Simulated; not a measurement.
# Tl_Al in Al2O3 (R-3c), charge 0, part 2 of 2

One charge state (0) of a substitutional impurity in Al2O3 (R-3c), run in a cell of 80 host atoms with 1 Al taken out and 1 Tl put in.

Plane-wave PAW DFT, PBEsol; relaxation and single points of a defect supercell.

So far: The starting structure; Relaxation, PBEsol.

### Step 3. Levels and charges at this geometry

Level of this step: plane-wave PAW DFT, PBEsol; single point of a neutral defect supercell on the structure relaxed with PBEsol; PAW set soft_1.

Defect states can disperse in a cell of this size, so the energy is taken again at a 2×2×2 shifted mesh, on the relaxed structure. This run also reports how far each state near the gap is spread.

The sampling is now a 2×2×2 shifted mesh.

File q0.point/input.yaml:

```yaml
crystal:
  checkpoint: "../q0.relax.run"
  host: checkpoint
basis:
  ecutwfc: 420
  xc_grid: 2
hamiltonian:
  xc: pbesol
  pseudopotentials: { kind: paw, paw: { folder: soft_1 }, xc_functional: pbe }
kpoints:
  mp_grid: { grid: [2, 2, 2], shift: [0.5, 0.5, 0.5] }
scf:
  occupations: { method: fermi_dirac, width: 0.01 }
  max_iter: 100
output:
  forces: true
  eigenvalues: true
  charged_corrections:
    epsilon: [3.29, 3.29, 3.26]
    static_epsilon: [9.66, 9.66, 11.75]
    defect_position: [0.426023, 0.426023, 0.426023]
  eigenstates: { localisation: true }
  populations: true
  band_densities: [{ bands: [v1, v1] }, { bands: [c1, c1] }]
  write_density: true
  write_potential: true
  volumetric_format: npy
  elf: true
checkpoint:
  read: "../q0.relax.run"
  write: "../q0.point.run"
  compress: false
  write_wavefunctions: false
  write_every: 100000
```

On the command line:

```bash
> dft run input.yaml --threads 4 --pin off --max-ram 7536MiB --backend cpu --events-out ev --progress --plain --runs-dir out
```

Numbers of over 12 decimals in the logs are rounded to 6 here.

The log of the run:

```text
[...]
crystal.checkpoint: the structure is that of <dir>, a `relax` run, at its step 6: its result, under pbesol at a charge of 0 e; 80 atoms read, 0 with a starting moment; crystal.structure_sha256 for this input is
[...]
Crystal: 80 atoms, lattice volume = 684.717 Å³
Basis set: ecut = 420 eV, 13355 PW (Γ), exchange–correlation on 144×144×144 points (8 copies of the dense FFT grid, shifted against one another)
Bands: 277, of which v1, the nominal top of the filled ones, is band 197 counted from 1 (196 counted from 0)
Symmetry: 1 space group operations
[...]
k-points: 4 of 8 (time reversal used)
[...]
SCF iter   6: F=-54596.188205 eV  HF=-54596.188205 eV  |F-HF|=1.84e-9  |Δ(HF+E_count)|=   7.75e-9  Δρ=2.01e-6  dr2=2.45e-8  ethr=2.54e-11  ⟨swp⟩=12.8  Hψ=8028  notcnv=0
SCF 1 converged in 6 iterations: F = -54596.188205 eV  dr2 = 2.45e-8
[...]
SCF converged after 6 iterations
Free energy (F): -54596.188205 eV
[...]
Internal energy: -54596.188205 eV  (E = F + TS)
E sigma→0 (E₀):  -54596.188205 eV
Fermi energy:    10.330199 eV
[...]
--- Forces (eV/Å), atoms counted from 1 ---
  atom   1  Al    -0.00061156     0.00018704     0.00787826
  atom   2  Tl     0.00007210    -0.00074680     0.00070901
  [... 15 atoms left out ...]
  atom  18  O      0.00085795    -0.00416359     0.00590074
  [... 1 atom left out ...]
  atom  20  O     -0.05639943    -0.05578903    -0.00549026
  [... 4 atoms left out ...]
  atom  25  O     -0.00384631    -0.00026998     0.00575193
  atom  26  O     -0.01887664     0.07591466    -0.00661290
  [... 6 atoms left out ...]
  atom  33  Al     0.01166236     0.01242749    -0.00321271
  [... 13 atoms left out ...]
  atom  47  O      0.00164175     0.00433856     0.00499141
  [... 1 atom left out ...]
  atom  49  O      0.07520651    -0.02137362    -0.00597292
  [... 3 atoms left out ...]
  atom  53  Al    -0.01726399     0.00476391    -0.00454495
  [... 27 atoms left out ...]
  max |Σ_I F_I| component: 1.87e-5 eV/Å
--- Band table (eV) ---
[...]
[... further k-points left out ...]
--- Löwdin populations: 80 sites ---
  site symbol       q [e]
     0     Al      1.7567
     1     Tl     11.9294
  [... 15 atoms left out ...]
    17      O      6.7615
  [... 1 atom left out ...]
    19      O      6.7252
  [... 4 atoms left out ...]
    24      O      6.7615
    25      O      6.7252
  [... 6 atoms left out ...]
    32     Al      1.7438
  [... 13 atoms left out ...]
    46      O      6.7614
  [... 1 atom left out ...]
    48      O      6.7253
  [... 3 atoms left out ...]
    52     Al      1.7438
  [... 27 atoms left out ...]
  spilling = 0.007691 (of n_electrons = 394.000000)
--- Band densities, each state counted as filled ---
  window                                       electrons  max residual (eV)  cut levels
  bands: [v1, v1]                               2.000000            5.6e-10           0
  bands: [c1, c1]                               2.000000             7.3e-5           0
```

It took 69 s on 4 threads of Arm Neoverse V1, shared host; peak memory 3.6 GiB; 4.5 min of CPU time.

Reading the cycles: dr2 is the Hartree energy of the density residual (eV), the measure of convergence; HF is the Harris–Foulkes estimate of the energy, which meets the free energy F at convergence.

Under PBEsol at a 2×2×2 shifted mesh the largest force component on this structure is 0.08 eV/Å.

States next to the filling edge at the first k-point, on the run's own zero (eigenstates.tsv). The participation number counts the atoms that a state is spread over, of 80; bands count from 0.

| spin | band | energy (eV) | occupation | participation | largest share on | share |
| --- | --- | --- | --- | --- | --- | --- |
| both | 191 | 7.630 | 2.00 | 30.9 | O47 | 0.07 |
| both | 192 | 7.646 | 2.00 | 41.7 | O76 | 0.04 |
| both | 193 | 7.757 | 2.00 | 42.4 | O40 | 0.04 |
| both | 194 | 7.778 | 2.00 | 48.2 | O18 | 0.03 |
| both | 195 | 8.098 | 2.00 | 15.9 | O25 | 0.11 |
| both | 196 | 8.167 | 2.00 | 16.0 | O47 | 0.11 |
| both | 197 | 12.492 | 0.00 | 6.6 | Tl2 | 0.33 |
| both | 198 | 14.490 | 0.00 | 74.1 | Tl2 | 0.04 |
| both | 199 | 15.666 | 0.00 | 67.7 | Tl2 | 0.04 |
| both | 200 | 16.502 | 0.00 | 37.0 | Tl2 | 0.11 |
| both | 201 | 16.692 | 0.00 | 38.8 | Tl2 | 0.08 |

Under PBEsol at the first k-point of a 2×2×2 shifted mesh, the highest filled state is spread over 16 of 80 atoms, and the lowest empty one, 4.32 eV above it, is spread over 7 of 80 atoms.

Valence electrons by atom (Löwdin), nearest atoms first, with the excess over far atoms of the same element, which can also hold differences between inequivalent host sites (the log counts sites from 0):

| atom | distance from the centre (Å) | electrons | excess |
| --- | --- | --- | --- |
| Tl2 | 0.29 | 11.929 | - |
| O18 | 2.10 | 6.761 | -0.013 |
| O47 | 2.10 | 6.761 | -0.013 |
| O25 | 2.10 | 6.761 | -0.013 |
| O49 | 2.14 | 6.725 | -0.049 |
| O20 | 2.15 | 6.725 | -0.049 |
| O26 | 2.15 | 6.725 | -0.049 |
| Al1 | 2.62 | 1.757 | 0.014 |

Smooth density of the highest filled band in the ac plane at fractional y = 0.426, through the centre, with atoms of Tl and O and Al within 0.45 Å of it.

Ten steps, logarithmic in the rise over the least value, from '_' (0.00 × 1e-2 Å⁻³) to '@' (9.78 × 1e-2 Å⁻³), each cell a mean:
```
____________________________....__________________________
____________......______________....__......______________
______________......____________________..________________
________....____....______________________________________
______..--==--::______________________________________..__
______::==****==..______........____________________..::::
::..__..--**%%##..::..__::====::..________....______..::--
::::..__..==****####==....--++--....______::::..______..::
......______..++@@@@##==....::--..________..::::..________
______________--**##**==..____....____________......______
________________::----==--________________________________
____....::__________==%%%%++::____________________________
______::----..::::..==%%@@@@##--________..________________
______..--==----==--::**@@@@@@**......__..::..____________
__..____::====::====::..**%%%%**::....____....____________
__________::--::::--::..::++##**--......__________________
____________............==++==--......____________________
________________________==##%%##==..______________________
..______________..____..::++@@@@##==..__..::..____________
..::..____..::::::::....==**%%%%**==::__..====--__________
__....______..--::--::..::++%%@@%%==..____--++==..________
______________....::::..__::++####**--______::::..________
____________________....____..--====--..__________________
________________________________......____________________
```
Columns run along a (10.3 Å), rows up along c (10.3 Å). Atoms in or near the plane, at fractional coordinates: Tl at (0.44, 0.44), O at (0.03, 0.22), O at (0.28, 0.13), Al at (0.42, 0.93), O at (0.03, 0.72), O at (0.25, 0.66), Al at (0.93, 0.43), O at (0.53, 0.21), O at (0.77, 0.13), Al at (0.92, 0.93), O at (0.53, 0.72), O at (0.78, 0.62).

Smooth density of the lowest empty band in the ac plane at fractional y = 0.426, through the centre, with atoms of Tl and O and Al within 0.45 Å of it.

Ten even steps from '_' (-0.11 Å⁻³) to '@' (0.21 Å⁻³), each cell a mean:
```
----------------------------------------------------------
----------------------------------------------------------
----------------------------------------------------------
----------------------------------------------------------
----------==----------------------------------------------
----------====--------------------------------------------
------------==--------------------------------------------
--------------==**++--------------------------------------
--------------++@@##==------------------------------------
----------------====----====------------------------------
------------------====++****++==--------------------------
----------------==++****++####++==------------------------
------------------++**==..::****++==----------------------
--------------------++==..__--**++==----------------------
--------------------========**%%##++----------------------
------------------------==++##%%##++==--------------------
----------------------------==++++++==--------------------
----------------------------==----==----------------------
----------------------------++++--------------------------
------------------------------====------------------------
----------------------------------------------------------
----------------------------------------------------------
----------------------------------------------------------
----------------------------------------------------------
```
Columns run along a (10.3 Å), rows up along c (10.3 Å). Atoms in or near the plane, at fractional coordinates: Tl at (0.44, 0.44), O at (0.03, 0.22), O at (0.28, 0.13), Al at (0.42, 0.93), O at (0.03, 0.72), O at (0.25, 0.66), Al at (0.93, 0.43), O at (0.53, 0.21), O at (0.77, 0.13), Al at (0.92, 0.93), O at (0.53, 0.72), O at (0.78, 0.62).

ELF in the ac plane at fractional y = 0.426, through the centre, with atoms of Tl and O and Al within 0.45 Å of it. It is the smooth field of the valence electrons, not physical close to the nuclei.

Values, 13 rows by 16 columns, each cell a mean:
```
0.28 0.18 0.15 0.54 0.46 0.18 0.04 0.06 0.26 0.16 0.15 0.52 0.43 0.17 0.04 0.06
0.11 0.17 0.09 0.36 0.70 0.41 0.11 0.06 0.12 0.19 0.11 0.42 0.73 0.41 0.10 0.07
0.42 0.08 0.14 0.34 0.29 0.18 0.29 0.62 0.38 0.08 0.06 0.16 0.28 0.21 0.30 0.65
0.77 0.44 0.30 0.80 0.79 0.38 0.37 0.78 0.76 0.45 0.15 0.63 0.73 0.37 0.36 0.77
0.77 0.73 0.24 0.58 0.76 0.70 0.20 0.45 0.78 0.75 0.24 0.56 0.77 0.76 0.31 0.40
0.14 0.23 0.12 0.10 0.28 0.33 0.24 0.15 0.19 0.28 0.13 0.13 0.49 0.78 0.60 0.09
0.17 0.07 0.19 0.36 0.17 0.25 0.12 0.20 0.22 0.06 0.17 0.35 0.20 0.20 0.20 0.09
0.21 0.21 0.15 0.62 0.60 0.23 0.19 0.04 0.24 0.16 0.14 0.60 0.66 0.32 0.06 0.03
0.16 0.10 0.07 0.22 0.54 0.28 0.16 0.23 0.29 0.19 0.07 0.23 0.57 0.35 0.19 0.34
0.69 0.23 0.10 0.40 0.41 0.16 0.40 0.66 0.52 0.18 0.11 0.42 0.41 0.16 0.39 0.76
0.79 0.69 0.20 0.68 0.81 0.65 0.27 0.72 0.76 0.66 0.20 0.69 0.81 0.66 0.25 0.68
0.47 0.58 0.22 0.31 0.72 0.80 0.47 0.19 0.60 0.68 0.26 0.31 0.72 0.79 0.48 0.13
0.07 0.06 0.10 0.15 0.19 0.50 0.49 0.11 0.07 0.09 0.09 0.12 0.20 0.51 0.47 0.11
```
Columns run along a (10.3 Å), rows up along c (10.3 Å). Atoms in or near the plane, at fractional coordinates: Tl at (0.44, 0.44), O at (0.03, 0.22), O at (0.28, 0.13), Al at (0.42, 0.93), O at (0.03, 0.72), O at (0.25, 0.66), Al at (0.93, 0.43), O at (0.53, 0.21), O at (0.77, 0.13), Al at (0.92, 0.93), O at (0.53, 0.72), O at (0.78, 0.62).

From the caveats of place-levels on the PBEsol run of this state at a 2×2×2 shifted mesh, each cut to its opening words:

- charge 0: its alignment with the host at atomic sites is doubtful: the mean over the far sites moves by -0.0769 eV from their farther parts to their nearer, more than [...]
- charge 0: its displacements don't fall off away from the defect: farther atoms stand 0.015 Å off the host's places

### Step 4. Outcome

| Quantity | Value |
| --- | --- |
| charge | 0 |
| total moment | none, the run has no spin polarisation |
| energy gained in the first finished relaxation of this state as set up | 7.44 eV, from the randomly displaced start |
| largest displacement from the ideal sites | 0.30 Å |
| neighbours of Tl2 | O 2.05, O 2.05, O 2.05, O 2.30, O 2.30, O 2.30 Å |
| move of Tl2 off its site | 0.29 Å |
| highest filled state at the first k-point | spread over 16 of 80 atoms |
| lowest empty state at the first k-point | 4.32 eV above it, spread over 7 of 80 atoms |

What this shows: At charge 0 the cell relaxes by 7.44 eV from its start (a figure that depends in part on that start) in its first finished relaxation; after the last one (PBEsol) atoms stand up to 0.30 Å from the ideal sites; at the first k-point the highest filled state is spread over 16 of 80 atoms and the lowest empty one lies 4.32 eV above it. place-levels (PBEsol) holds charge 0 at 0 μB (lowest) and 2 μB (3.88 eV over the lowest), and puts (+1/0) at 0.09 eV and (0/−1) at 4.64 eV above the valence top, with a gap of 6.04 eV. The energy fell by 7.441 eV from the randomly displaced start; against the sites as typed, O26 ends farthest off, by 0.30 Å, once the mean shift is taken out. Keep in mind: PBEsol makes the gap too small and tends to spread out bound carriers; spin–orbit coupling, which can matter with heavy atoms, is left out.

[Logs are printed without paths, hosts, clocks, repeated set-up lines and the standing remarks that a program may print on its own settings, such as how far it seeks lower states.]

[Hosts, paths, dates, database ids (printed as entryN), source tags and the programs' standing remarks are cut or masked in the printed files.]

[A defect's name tells the site on which it was built; relaxed atoms can leave that site.]

[For some hosts the program warned that the k-mesh of the response run may be too coarse for force constants and the static dielectric constant; such warnings are not shown here.]
